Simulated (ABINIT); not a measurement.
# A GW chain in ABINIT: CaF2 (Fluorite), part 3 of 3

Wanted: ground state, empty states, screening and self-energy for CaF2 (Fluorite).

ABINIT 10.8.3; PBE and many-body steps on it, plane waves. Known limits of the many-body steps: not at the basis limit; coarse k mesh.

So far. Step 4 (Empty states on the mesh, 4×4×4 mesh, 126 bands): On this mesh the gap is 7.332 eV. Step 5 (Screening, 4×4×4 mesh, 118 bands, screening to 163.3 eV): Local fields lower ε∞ by 8 %. On a Γ-centred mesh this coarse the value itself is usually too large, while a short band sum pulls it down.

### 6. Self-energy, 4×4×4 mesh, 118 bands, screening to 163.3 eV

The self-energy is evaluated for the states that the input lists, and the levels follow from it, in one-shot runs by the linearised quasiparticle equation.

This step: G0W0 on PBE, plane waves, norm-conserving pseudopotentials.

run.abi reads:

```
acell 3*1.0 Angstrom
rprim 
  0.000000000000 2.731000000000 2.731000000000
  2.731000000000 0.000000000000 2.731000000000
  2.731000000000 2.731000000000 -0.000000000000
ntypat 2
znucl 20 9
natom 3
typat 1 2 2
xred 
  0.000000000000 0.000000000000 0.000000000000
  0.250000000000 0.250000000000 0.250000000000
  0.750000000000 0.750000000000 0.750000000000
pp_dirpath "pseudos"
pseudos "Ca.upf, F.upf"
ecut 36
ngkpt 4 4 4
nshiftk 1
shiftk 0 0 0
kptopt 1
chksymbreak 0
istwfk *1
occopt 1
irdwfk 1
optdriver 4
nband 118
gwcalctyp 0
ecutsigx 36
symsigma 1
nkptgw 2
kptgw 
  0.5000000000 0.5000000000 0.0000000000
  0.0000000000 0.0000000000 0.0000000000
bdgw 
  10 14
  10 15
ecuteps 6
irdscr 1
ppmodel 1
indata_prefix "in"
outdata_prefix "out"
tmpdata_prefix "tmp"
```

The run is started by

```bash
$ OMP_NUM_THREADS=1 mpirun -n 4 abinit run.abi > log
```

Numbers of over 12 decimals in the logs are rounded to 6 here.

The program printed:

```text
.Version 10.8.3 of ABINIT. v10.8.2 released Aug 2026.

 Symmetries : space group Fm -3 m (#225); Bravais cF (face-center cubic)
[... echo of the input left out ...]
== DATASET  1 ==================================================================
-   mpi_nproc: 4, omp_nthreads: 1 (-1 if OMP is not activated)

--- !DatasetInfo
iteration_state: {dtset: 1, }
dimensions: {natom: 3, nkpt: 8, mband: 118, nsppol: 1, nspinor: 1, nspden: 1, mpw: 2874, }
cutoff_energies: {ecut:  36.0, pawecutdg:  -1.0, }
electrons: {nelect:   2.40000000E+01, charge:   0.00000000E+00, occopt:   1.00000000E+00, tsmear:   1.00000000E-02, }

 SIGMA: Calculation of the GW corrections

 Based on a program developped by R.W. Godby, V. Olevano, G. Onida, and L. Reining.
 Incorporated in ABINIT by V. Olevano, G.-M. Rignanese, and M. Torrent.
.Using double precision arithmetic ; gwpc =  8

[... cell and pseudopotentials left out ...]
--------------------------------------------------------------------------------

 ==== K-mesh for the wavefunctions ====
 Number of points in the irreducible wedge :     8
[... list of points left out ...]
 Together with 48 symmetry operations and time-reversal symmetry
 yields    64 points in the full Brillouin Zone.

 ==== Q-mesh for screening function ====
 Number of points in the irreducible wedge :     8
[... list of points left out ...]
 Together with 48 symmetry operations and time-reversal symmetry
 yields    64 points in the full Brillouin Zone.

 vcoul_init : cutoff-mode = AUXILIARY_FUNCTION
 q-points for optical limit:   1
     1)      0.000010    0.000020    0.000030
 setmesh: FFT mesh size selected  =    40x   40x   40
          total number of points  =        64000

 Number of electrons calculated from density =   24.0000; Expected =   24.0000
 average of density, n =  0.087301
 r_s =    1.3984
 omega_plasma =   28.5013 [eV]

 === KS Band Gaps ===
  >>>> For spin  1
   Minimum direct gap =   7.5850 [eV], located at k-point      :   0.0000  0.0000  0.0000
   Fundamental gap    =   7.3322 [eV], Top of valence bands at :   0.5000  0.5000  0.0000
                                       Bottom of conduction at :   0.0000  0.0000  0.0000
 SIGMA fundamental parameters:
 PLASMON POLE MODEL  1
 number of plane-waves for SigmaX                 2741
 number of plane-waves for SigmaC and W            181
 number of plane-waves for wavefunctions          2741
 number of bands                                   118
 number of independent spin polarizations            1
 number of spinorial components                      1
 number of k-points in IBZ                           8
 number of q-points in IBZ                           8
 number of symmetry operations                      48
 number of k-points in BZ                           64
 number of q-points in BZ                           64
 number of frequencies for dSigma/dE                 9
 frequency step for dSigma/dE [eV]                0.25
 number of omega for Sigma on real axis              0
 max omega for Sigma on real axis  [eV]           0.00
 zcut for avoiding poles [eV]                     0.10

 EPSILON^-1 parameters (SCR file):
 dimension of the eps^-1 matrix on file            181
 dimension of the eps^-1 matrix used               181
 number of plane-waves for wavefunctions          2741
 number of bands                                   118
 number of q-points in IBZ                           8
 number of frequencies                               2
 number of real frequencies                          1
 number of imag frequencies                          1

 matrix elements of self-energy operator (all in [eV])

 Perturbative Calculation

--- !SelfEnergy_ee
iteration_state: {dtset: 1, }
kpoint     : [   0.500,    0.500,    0.000, ]
spin       : 1
KS_gap     :    8.145
QP_gap     :   12.496
Delta_QP_KS:    4.351
data: !SigmaeeData |
     Band     E0 <VxcDFT>   SigX SigC(E0)      Z dSigC/dE  Sig(E)    E-E0       E
       10   0.851 -22.573 -30.056   4.964   0.816  -0.225 -24.629  -2.056  -1.205
       11   0.851 -22.573 -30.056   4.964   0.816  -0.225 -24.629  -2.056  -1.205
       12   1.210 -23.182 -30.691   5.053   0.816  -0.226 -25.186  -2.004  -0.794
       13   9.354 -13.312  -7.380  -3.257   0.878  -0.139 -10.964   2.347  11.702
       14  10.751 -15.901  -8.397  -3.850   0.873  -0.145 -12.710   3.192  13.942

--- !SelfEnergy_ee
iteration_state: {dtset: 1, }
kpoint     : [   0.000,    0.000,    0.000, ]
spin       : 1
KS_gap     :    7.585
QP_gap     :   10.590
Delta_QP_KS:    3.005
data: !SigmaeeData |
     Band     E0 <VxcDFT>   SigX SigC(E0)      Z dSigC/dE  Sig(E)    E-E0       E
       10   0.957 -22.744 -30.279   4.996   0.816  -0.225 -24.817  -2.073  -1.116
       11   0.957 -22.744 -30.279   4.996   0.816  -0.225 -24.817  -2.073  -1.116
       12   0.957 -22.744 -30.279   4.996   0.816  -0.225 -24.817  -2.073  -1.116
       13   8.542  -9.286  -5.096  -3.143   0.891  -0.122  -8.353   0.932   9.474
       14  10.399 -14.763  -7.258  -3.904   0.875  -0.142 -11.611   3.152  13.552
       15  10.399 -14.763  -7.258  -3.904   0.875  -0.142 -11.611   3.152  13.552

== END DATASET(S) ==============================================================
================================================================================

 -outvars: echo values of variables after computation  --------
           etotal      0.0000000000E+00
            nband         118
             nkpt           8
          spgroup         225
 [... the other variables as echoed above ...]

 Calculation completed.
```

Run time: 8.8 s. Hardware: 4 MPI ranks of Arm Neoverse V1, shared host; peak memory 0.71 GiB; 35 s of CPU time.

Numbers from this step:

| Quantity | Value |
| --- | --- |
| G0W0 gap on the points computed | 10.27 eV |
| starting gap on the mesh | 7.332 eV |
| k of the valence top | 0.5, 0.5, 0 |
| k of the conduction bottom | 0, 0, 0 |
| Z at the valence top | 0.816 |
| Z at the conduction bottom | 0.891 |
| least direct G0W0 gap on the computed points | 10.59 eV |

The gap on the mesh goes from 7.33 eV to 10.27 eV, a correction of +2.94 eV.

Limits: finite bands, cutoff and mesh; coarse k mesh. v1 is the top filled band, c1 the lowest empty one. The levels before and after the correction (eV, zero at the valence-band top of each column):

|  | conduction bottom | valence top |
| --- | --- | --- |
| Kohn-Sham | 7.33 | 0.00 |
| G0W0 | 10.27 | 0.00 |

|  | level | energy (eV) |
| --- | --- | --- |
| Kohn-Sham | (0.5 0.5 0) v3-v2 | -0.358 |
| Kohn-Sham | (0.5 0.5 0) v1 | 0.000 |
| Kohn-Sham | (0.5 0.5 0) c1 | 8.145 |
| Kohn-Sham | (0.5 0.5 0) c2 | 9.541 |
| Kohn-Sham | Γ v3-v1 | -0.253 |
| Kohn-Sham | Γ c1 | 7.332 |
| Kohn-Sham | Γ c2-c3 | 9.190 |
| G0W0 | (0.5 0.5 0) v3-v2 | -0.411 |
| G0W0 | (0.5 0.5 0) v1 | 0.000 |
| G0W0 | (0.5 0.5 0) c1 | 12.496 |
| G0W0 | (0.5 0.5 0) c2 | 14.736 |
| G0W0 | Γ v3-v1 | -0.322 |
| G0W0 | Γ c1 | 10.268 |
| G0W0 | Γ c2-c3 | 14.346 |

### 7. Where the time went

Times are wall times on 4 MPI ranks of Arm Neoverse V1, shared host, good to a factor of about two.

| step | time | share | memory (GiB) |
| --- | --- | --- | --- |
| ground state | 9.6 s | 10 % | 0.29 |
| bands along the symmetry lines | 14 s | 14 % | 0.28 |
| empty states on the mesh | 40 s | 40 % | 2.0 |
| screening | 28 s | 28 % | 0.77 |
| self-energy | 8.8 s | 9 % | 0.71 |

### 8. Outcome

* PBE gap: 7.33 eV, indirect
* G0W0 gap on the mesh: 10.27 eV
* GW settings: 4×4×4 mesh, 118 bands, screening to 163.3 eV, Godby-Needs plasmon pole
* known limits: not at the basis limit; coarse k mesh

G0W0 moves the gap on the mesh from 7.33 eV to 10.27 eV (+2.94 eV), with Z of 0.82 and 0.89 at the edges. Local fields lower the RPA ε∞ on this mesh from 2.36 to 2.18; a Γ-centred mesh this coarse tends to raise both, most where the direct gap is narrow, while a short band sum lowers them. Only 2 of the mesh's irreducible points were corrected, so a valley elsewhere could overtake. Bands and cutoff are finite, so the gap is not at the basis limit. The miss can reach some tenths of an eV and take either sign; the mesh is an error of its own. In the G0W0 run levels were corrected at 2 k points alone, so a gap called «on the mesh» is the least over those, and an edge elsewhere would be missed. The 4×4×4 mesh is coarse for this cell, which bears on the long-range parts of exchange and screening.

[Paths, hosts, dates, memory and timing lines, banners, echoed tables and standing remarks are left out of the program output.]

[Logs are printed without paths, hosts, clocks, repeated set-up lines and the standing remarks that a program may print on its own settings, such as how far it seeks lower states.]

[Runs of the session that timed out or met a known fault of the program may be left out.]

[Hosts, paths, dates, database ids (printed as entryN), source tags and the programs' standing remarks are cut or masked in the printed files.]

[G0W0 gaps are taken among the corrected bands and points alone; a level outside them can change the order at an edge.]

[Where the unnamed code stands beside ABINIT at settings called matched, ABINIT's density can come from a denser mesh and the files from another edition; pairs whose starting gaps differed by over 0.03 eV were left out, so agreement reads better than it is.]
